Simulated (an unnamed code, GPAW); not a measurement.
**GeI2 (model structure) sheet: optical absorption**

Aim: how much light one layer of GeI2 (model structure) absorbs, and at which energies. The cell was made here by substitution or stacking, whether or not such a phase is known. The cell is first relaxed with the unnamed code.

Calculated with GPAW 26.7.0; DFT, PBE, plane-wave PAW (GPAW data sets), scalar-relativistic, RPA, optical limit.

## Step 1: Starting point

The cell holds 3 atoms: 2 I and 1 Ge. Cell: a = 4.306 Å, b = 4.306 Å, c = 30.816 Å, α = 90.0°, β = 90.0°, γ = 120.0°. All Pb replaced by Ge in a single layer of PbI2. Vacuum lies along c. The height across the vacuum is the one that the program set for its solve, not the one typed.

## Step 2: Relaxation

The structure was built or cut out here, so it is relaxed before any spectrum is computed.

This step: DFT, PBE, plane-wave PAW, default files, scalar-relativistic, relaxation (unnamed code).

The input, input.yaml:

```yaml
crystal:
  lattice:
    - [4.3055051896, -2.9e-09, 0.0]
    - [-2.1527525923, 3.7286768718, 0.0]
    - [0.0, 0.0, 19.712828]
  atoms:
    - { symbol: I, position: [0.3333333333, 0.6666666667, 0.41102439] }
    - { symbol: I, position: [0.6666666667, 0.3333333333, 0.58897561] }
    - { symbol: Ge, position: [0.0, 0.0, 0.5] }
  periodic: [true, true, false]
kpoints:
  mp_grid: { grid: [6, 6, 1] }
scf:
  occupations: { method: fermi_dirac, width: 0.05 }
hamiltonian:
  xc: pbe
output:
  forces: true
  stress: true
  write_density: true
  write_potential: true
  elf: true
  volumetric_format: npy
relax:
  f_tol: 0.02
  max_steps: 50
  cell: {}
```

Started as:

```sh
$ dft run input.yaml --threads 1 --pin off --max-ram 4096MiB --backend cpu --events-out ev --progress --plain --runs-dir out
```

Numbers of over 12 decimals in the logs are rounded to 6 here.

The log of the run:

```text
Warning: crystal.periodic: the lattice vector that does not repeat stood 0.000° off the slab's normal, 19.713 Å along it as the deck builds it. The run solves the slab on a vector along the normal, 30.816 Å long, with every atom where it was (on the deck's vector they left 16.20 Å outside them, and the widest stretch free of ions among them is 1.75 Å). A fractional position that the run reports is one of the run's ce [...]
crystal.periodic: the lattice vector that does not repeat stood 0.000° off the slab's normal, 19.713 Å along it as the deck builds it. The run solves the slab on a vector along the normal, 30.816 Å long, with every atom where it was (on the deck's vector they left 16.20 Å outside them, and the widest stretch free of ions among them is 1.75 Å). A fractional position that the run reports is one of the run's cell, which [...]
Engine: dft, aarch64-unknown-linux-gnu
Pseudopotentials: kind: paw
Pseudopotential: I, paw, valence charge 17, recommended cutoff 420 eV (normal), I.paw
Pseudopotential: Ge, paw, valence charge 14, recommended cutoff 420 eV (normal), Ge.paw
Functional definition: PBE
  parameter kappa = 0.804
  parameter beta = 0.066725
  exchange = pbe_x(kappa = kappa, mu = beta*pi^2/3)
  correlation = pbe_c(beta = beta)
Crystal: 3 atoms, lattice volume = 494.713 Å³
Basis set: ecut = 420 eV, 9601 PW (Γ), exchange–correlation on 60×60×432 points (8 copies of the dense FFT grid, shifted against one another)
Bands: 29, of which v1, the nominal top of the filled ones, is band 24 counted from 1 (23 counted from 0)
Symmetry: 12 space group operations
Space group: P-3m1 (ITA 164), of the structure as read, at distance tolerance 7.9e-5 Å
k-points: 7 of 36
Non-local potential: I, projectors of the file, l = 0: 2, l = 1: 2, l = 2: 2, l = 3: 2
Non-local potential: Ge, projectors of the file, l = 0: 2, l = 1: 2, l = 2: 3, l = 3: 1
PAW form: soft (Blöchl's): semilocal exchange-correlation on the pseudo side does not see the compensation charge
PAW one-centre angular grid: I, 590 points (default); XC on 64 Gauss nodes
PAW one-centre angular grid: Ge, 590 points (default); XC on 64 Gauss nodes
Initial density: superposition of atomic densities (neutral atoms: chi_scale 0, normalization atom), corrected by the library's trained network
Initial wavefunctions: pseudopotential atomic-orbital guess
Functional: x = pbe(κ = 0.804, μ = 0.219515), c = pbe(β = 0.066725)
SCF iter   1: F=—  HF=-19321.833997 eV  |F-HF|=—  |Δ(HF+E_count)|=         —  Δρ=4.86e-4  dr2=1.21e-3  ethr=1.77e-3  ⟨swp⟩=13.3  Hψ=1304  notcnv=0
preconditioner: auto → Resta (q_TF=auto, 1.849 Å⁻¹)  ε∞=1.6  [insulator: Δε(μ)=2.135 eV  Ē_g=8.987 eV  σ=0.050 eV  W_gap=1.00  n_scr=60 (ndim 8)  ℏωp=7.1 eV  f_vac=0.761  D(μ)=0.00/eV (n_scr^D=0)  ε∞_Penn≈1.6  vacuum switching on, ρ_ref=5.9e-3 e/Å³]
SCF iter   2: F=—  HF=-19321.832546 eV  |F-HF|=—  |Δ(HF+E_count)|=   1.45e-3  Δρ=2.86e-4  dr2=4.10e-4  ethr=2.51e-6  ⟨swp⟩=4.0  Hψ=548  notcnv=0  defer=6
SCF iter   3: F=—  HF=-19321.832883 eV  |F-HF|=—  |Δ(HF+E_count)|=   3.37e-4  Δρ=1.32e-4  dr2=1.21e-4  ethr=8.53e-7  ⟨swp⟩=3.3  Hψ=473  notcnv=0  defer=6
SCF iter   4: F=—  HF=-19321.832993 eV  |F-HF|=—  |Δ(HF+E_count)|=   1.10e-4  Δρ=5.00e-5  dr2=2.67e-5  ethr=2.51e-7  ⟨swp⟩=3.3  Hψ=414  notcnv=0  defer=6
SCF iter   5: F=—  HF=-19321.832951 eV  |F-HF|=—  |Δ(HF+E_count)|=   4.20e-5  Δρ=1.95e-5  dr2=5.18e-6  ethr=5.55e-8  ⟨swp⟩=4.0  Hψ=432  notcnv=0  defer=6
SCF iter   6: F=—  HF=-19321.832953 eV  |F-HF|=—  |Δ(HF+E_count)|=   1.54e-6  Δρ=8.58e-6  dr2=7.60e-7  ethr=1.08e-8  ⟨swp⟩=2.1  Hψ=251  notcnv=0  defer=6
SCF iter   7: F=-19321.832954 eV  HF=-19321.832954 eV  |F-HF|=3.60e-8  |Δ(HF+E_count)|=   1.08e-6  Δρ=2.40e-6  dr2=5.63e-8  ethr=2.08e-10  ⟨swp⟩=10.9  Hψ=1679  notcnv=0
SCF 1 converged in 7 iterations: F = -19321.832954 eV  dr2 = 5.63e-8
  greatest PAW one-centre occupation: 0.999 electrons in one spin orbital (limit 2), on the I atom at site 1 (counted from 0), in its partial waves of l = 2
relax step   1: F+E_penalty+E_count = -19321.83295375 eV  Δ(F+E_penalty+E_count) = +0.000e0 eV  max|allowed force component| = 4.862e-2 eV/Å  Δτ_max = 0.0000 Å  P = -0.118 N/m  Ω = 494.713 Å³  fix = [c, alpha, beta]  reactions: c -0.000 N/m  (7 SCF iters, dr2 threshold 1.00e-7 eV, accepted)
Crystal: 3 atoms, lattice volume = 494.798 Å³
Initial density: handed on by an earlier stage of this run
Initial wavefunctions: those handed on with the density
iter 1 solved again at ethr=1.04e-6 eV; its pass at ethr=3.10e-3 eV (dr2=4.98e-4 eV) is discarded
SCF iter   1: F=—  HF=-19321.833663 eV  |F-HF|=—  |Δ(HF+E_count)|=         —  Δρ=2.54e-4  dr2=5.07e-4  ethr=1.04e-6  ⟨swp⟩=3.0  Hψ=1108  notcnv=0
preconditioner: auto → Resta (q_TF=auto, 1.849 Å⁻¹)  ε∞=1.6  [insulator: Δε(μ)=2.113 eV  Ē_g=9.033 eV  σ=0.050 eV  W_gap=1.00  n_scr=60 (ndim 8)  ℏωp=7.1 eV  f_vac=0.763  D(μ)=0.00/eV (n_scr^D=0)  ε∞_Penn≈1.6  vacuum switching on, ρ_ref=5.9e-3 e/Å³]
SCF iter   2: F=—  HF=-19321.833569 eV  |F-HF|=—  |Δ(HF+E_count)|=   9.37e-5  Δρ=1.14e-4  dr2=1.00e-4  ethr=1.04e-6  ⟨swp⟩=2.7  Hψ=284  notcnv=0
SCF iter   3: F=—  HF=-19321.833475 eV  |F-HF|=—  |Δ(HF+E_count)|=   9.47e-5  Δρ=7.01e-5  dr2=1.29e-5  ethr=2.08e-7  ⟨swp⟩=3.6  Hψ=338  notcnv=0
SCF iter   4: F=—  HF=-19321.833474 eV  |F-HF|=—  |Δ(HF+E_count)|=   1.00e-6  Δρ=1.71e-5  dr2=7.09e-7  ethr=2.68e-8  ⟨swp⟩=2.0  Hψ=255  notcnv=0
SCF iter   5: F=-19321.833474 eV  HF=-19321.833474 eV  |F-HF|=4.54e-8  |Δ(HF+E_count)|=   1.68e-7  Δρ=2.46e-6  dr2=2.27e-8  ethr=3.08e-10  ⟨swp⟩=12.9  Hψ=1597  notcnv=0
SCF 2 converged in 5 iterations: F = -19321.833474 eV  dr2 = 2.27e-8
relax step   2: F+E_penalty+E_count = -19321.83347383 eV  Δ(F+E_penalty+E_count) = -5.201e-4 eV  max|allowed force component| = 1.664e-2 eV/Å  Δτ_max = 0.0165 Å  P = +0.005 N/m  Ω = 494.798 Å³  energy of the carried Pulay correction = -2.005e-6 eV  fix = [c, alpha, beta]  reactions: c +0.000 N/m  (5 SCF iters, dr2 threshold 1.48e-7 eV, accepted)
Initial wavefunctions: pseudopotential atomic-orbital guess (no wavefunctions were taken with the density)
iter 1 solved again at ethr=3.84e-6 eV; its pass at ethr=3.10e-3 eV (dr2=1.84e-3 eV) is discarded
SCF iter   1: F=—  HF=-19321.833471 eV  |F-HF|=—  |Δ(HF+E_count)|=         —  Δρ=6.23e-6  dr2=2.90e-8  ethr=3.84e-6  ⟨swp⟩=4.1  Hψ=1827  notcnv=0
eigensolver tolerance schedule: the retry pair's looser diagonalisation over-reported the residual by 63644.70 of it (diagonalisation noise at an unbounded share of the residual, at the tolerance the schedule requests for it); recorded, not acted on — ethr = c·dr2/N_el stays at c = 1.0e-1
preconditioner: auto → Resta (q_TF=auto, 1.849 Å⁻¹)  ε∞=1.6  [insulator: Δε(μ)=2.119 eV  Ē_g=9.035 eV  σ=0.050 eV  W_gap=1.00  n_scr=60 (ndim 8)  ℏωp=7.1 eV  f_vac=0.762  D(μ)=0.00/eV (n_scr^D=0)  ε∞_Penn≈1.6  vacuum switching on, ρ_ref=5.9e-3 e/Å³]
SCF iter   2: F=—  HF=-19321.833443 eV  |F-HF|=—  |Δ(HF+E_count)|=   2.78e-5  Δρ=3.29e-6  dr2=2.28e-8  ethr=6.04e-11  ⟨swp⟩=5.6  Hψ=692  notcnv=0
SCF iter   3: F=—  HF=-19321.833459 eV  |F-HF|=—  |Δ(HF+E_count)|=   1.62e-5  Δρ=2.00e-6  dr2=4.98e-9  ethr=4.75e-11  ⟨swp⟩=3.1  Hψ=389  notcnv=0
SCF iter   4: F=—  HF=-19321.833476 eV  |F-HF|=—  |Δ(HF+E_count)|=   1.66e-5  Δρ=4.42e-7  dr2=5.94e-10  ethr=1.04e-11  ⟨swp⟩=3.7  Hψ=436  notcnv=0
SCF iter   5: F=—  HF=-19321.833476 eV  |F-HF|=—  |Δ(HF+E_count)|=   5.69e-7  Δρ=2.38e-7  dr2=2.37e-10  ethr=1.24e-12  ⟨swp⟩=3.3  Hψ=413  notcnv=0
SCF iter   6: F=—  HF=-19321.833477 eV  |F-HF|=—  |Δ(HF+E_count)|=   3.90e-7  Δρ=9.11e-8  dr2=2.53e-11  ethr=1.00e-12  ⟨swp⟩=3.0  Hψ=357  notcnv=0
SCF iter   7: F=-19321.833477 eV  HF=-19321.833477 eV  |F-HF|=1.94e-8  |Δ(HF+E_count)|=   1.17e-7  Δρ=2.16e-8  dr2=1.46e-12  ethr=1.00e-12  ⟨swp⟩=13.1  Hψ=1175  notcnv=0
SCF 3 converged in 7 iterations: F = -19321.833477 eV  dr2 = 1.46e-12
relax step   3: F+E_penalty+E_count = -19321.83347699 eV  Δ(F+E_penalty+E_count) = -3.156e-6 eV  max|allowed force component| = 1.663e-2 eV/Å  Δτ_max = 0.0000 Å  P = +0.005 N/m  Ω = 494.798 Å³  fix = [c, alpha, beta]  reactions: c +0.000 N/m  stress off target by 4.68e-3 N/m on what of the cell is left free  SCF on the basis re-selected at this cell (its energy is not comparable with the rows above)  (7 SCF iters)
basis re-selected at this cell: Δ(F+E_penalty+E_count) = -3.156e-6 eV, ΔP = +0.000 N/m vs the last step (what re-selecting the basis moved, of the pressure what is left beyond the Pulay correction that the steps carried, after the strain that the cell walked since its last selection, with what the two solves' SCF thresholds leave and, on support functions, any second-order correction that the steps lacked; it is no m [...]
SCF converged after 7 iterations
Free energy (F): -19321.833477 eV
Harris-Foulkes:  -19321.833477 eV  (|F-HF|=1.94e-8)
Internal energy: -19321.833477 eV  (E = F + TS)
E sigma→0 (E₀):  -19321.833477 eV
Fermi energy:    -4.888336 eV
--- Per-component energies (eV) ---
  E_band       = -1490.816970
  E_kinetic    = 484.332869
  E_local      = -83367.712644  (includes V_loc(G=0)·N_el)
  E_nonlocal   = 229.881995
  E_hartree    = 41306.665116
  E_xc         = -330.102907
  E_vxc        = -319.238116  (∫ρ·V_xc dr)
  E_paw        = -11644.399470  (= ΣΔE_a)
  E_vpaw       = -1131.411641  (= ΣTr[D̂ρ^β])
  E_aug_tail   = 0.000294  (compensation charges beyond the density's cutoff)
  E_ewald      = 33999.501271
  E_smearing   = -0.000000  (= −TS)
  E_closure    = 0.000000  (closes the sum)
  Σ components = -19321.833477   (vs F -19321.833477, Δ=0.00e0)
--- Forces (eV/Å), atoms counted from 1 ---
  atom   1  I     -0.00000000    -0.00000000    -0.01663348
  atom   2  I      0.00000000     0.00000000     0.01663348
  atom   3  Ge     0.00000000     0.00000000     0.00000000
  max |Σ_I F_I| component: 2.31e-18 eV/Å
--- 2D stress c σ (N/m, compression-positive) ---
        0.004677       0.000000      -0.000000
        0.000000       0.004677      -0.000000
       -0.000000      -0.000000       0.000000
  P = ½ c Tr σ = 0.0047 N/m
--- Band table (eV; the first three rows and the last of 7) ---
  k-point 0: bands = [... 20 lower, -7.0087, -6.7711, -6.7711, -6.5347, -3.8850, -3.2311, -3.2311, -0.6041, ... 1 higher]
  k-point 1: bands = [... 20 lower, -7.4575, -7.2530, -6.6948, -6.0038, -3.4413, -2.9265, -2.7851, -0.2942, ... 1 higher]
  k-point 2: bands = [... 20 lower, -7.9687, -7.1514, -6.8310, -6.5038, -3.0766, -2.4953, -2.1465, -0.3548, ... 1 higher]
  k-point 6: bands = [... 20 lower, -8.8147, -7.2249, -7.2249, -6.2006, -2.3161, -2.3161, -1.9096, 1.1544, ... 1 higher]
--- Relaxed structure (2 steps of the walk, 2 accepted, 1 SCFs on fresh bases) ---
  F+E_penalty+E_count = -19321.83347699 eV   max|allowed force component| = 1.663e-2 eV/Å   (the final SCF, on the basis selected at the relaxed cell)
  cell:  # Å, volume = 494.7979 Å³
    - [4.305877, -2.893625325999496e-9, 0]
    - [-2.152938, 3.728999, 0]
    - [0, 0, 30.815844]
  atoms:
    - { symbol: I, position: [0.333333, 0.666667, 0.263466] }
    - { symbol: I, position: [0.666667, 0.333333, 0.376231] }
    - { symbol: Ge, position: [0, 0, 0.319849] }
```

Wall time 18 s (1 thread of Arm Neoverse V2, shared host); peak memory 0.6 GiB.

With the open boundary the program solves in a cell lengthened to 30.8 Å along the normal; volumes below are of that cell.

Relaxation path:

| step | energy less that of the first step (eV) | largest force component (eV/Å) | volume (Å³) |
| --- | --- | --- | --- |
| 1 | 0.0000 | 0.0486 | 494.71 |
| 2 | -0.0005 | 0.0166 | 494.80 |
| 3* | -0.0005 | 0.0166 | 494.80 |

Relaxation steps marked * repeat the geometry before them on a plane-wave basis chosen anew for their cell, so energy and pressure can jump there.

The run keeps the 12 symmetry operations that it works with, so distortions that break them were not tested.

| cell as run | before | after | change |
| --- | --- | --- | --- |
| a (Å) | 4.306 | 4.306 | +0.0 % |
| b (Å) | 4.306 | 4.306 | +0.0 % |

The atoms that moved most (Å, along periodic axes as changes of fractional coordinates times the final cell, across vacuum about the mean position):

| atom | dx | dy | dz | length |
| --- | --- | --- | --- | --- |
| I1 | 0.000 | 0.000 | 0.016 | 0.016 |
| I2 | 0.000 | 0.000 | -0.016 | 0.016 |

The relaxed structure:

```cif
data_structure
_symmetry_space_group_name_H-M 'P 1'
_symmetry_Int_Tables_number 1
_cell_length_a 4.3059
_cell_length_b 4.3059
_cell_length_c 30.8158
_cell_angle_alpha 90.000
_cell_angle_beta 90.000
_cell_angle_gamma 120.000
_cell_volume 494.80
loop_
_atom_site_label
_atom_site_type_symbol
_atom_site_fract_x
_atom_site_fract_y
_atom_site_fract_z
_atom_site_occupancy
I1 I 0.33333 0.66667 0.26347 1
I2 I 0.66667 0.33333 0.37623 1
Ge3 Ge 0.00000 0.00000 0.31985 1
```

(Part 1 of 2 ends here.)

[Machine, clock and banner lines and Python warnings are left out of the logs.]

[Logs are printed without paths, hosts, clocks, repeated set-up lines and the standing remarks that a program may print on its own settings, such as how far it seeks lower states.]

[Hosts, paths, dates, database ids (printed as entryN), source tags and the programs' standing remarks are cut or masked in the printed files.]
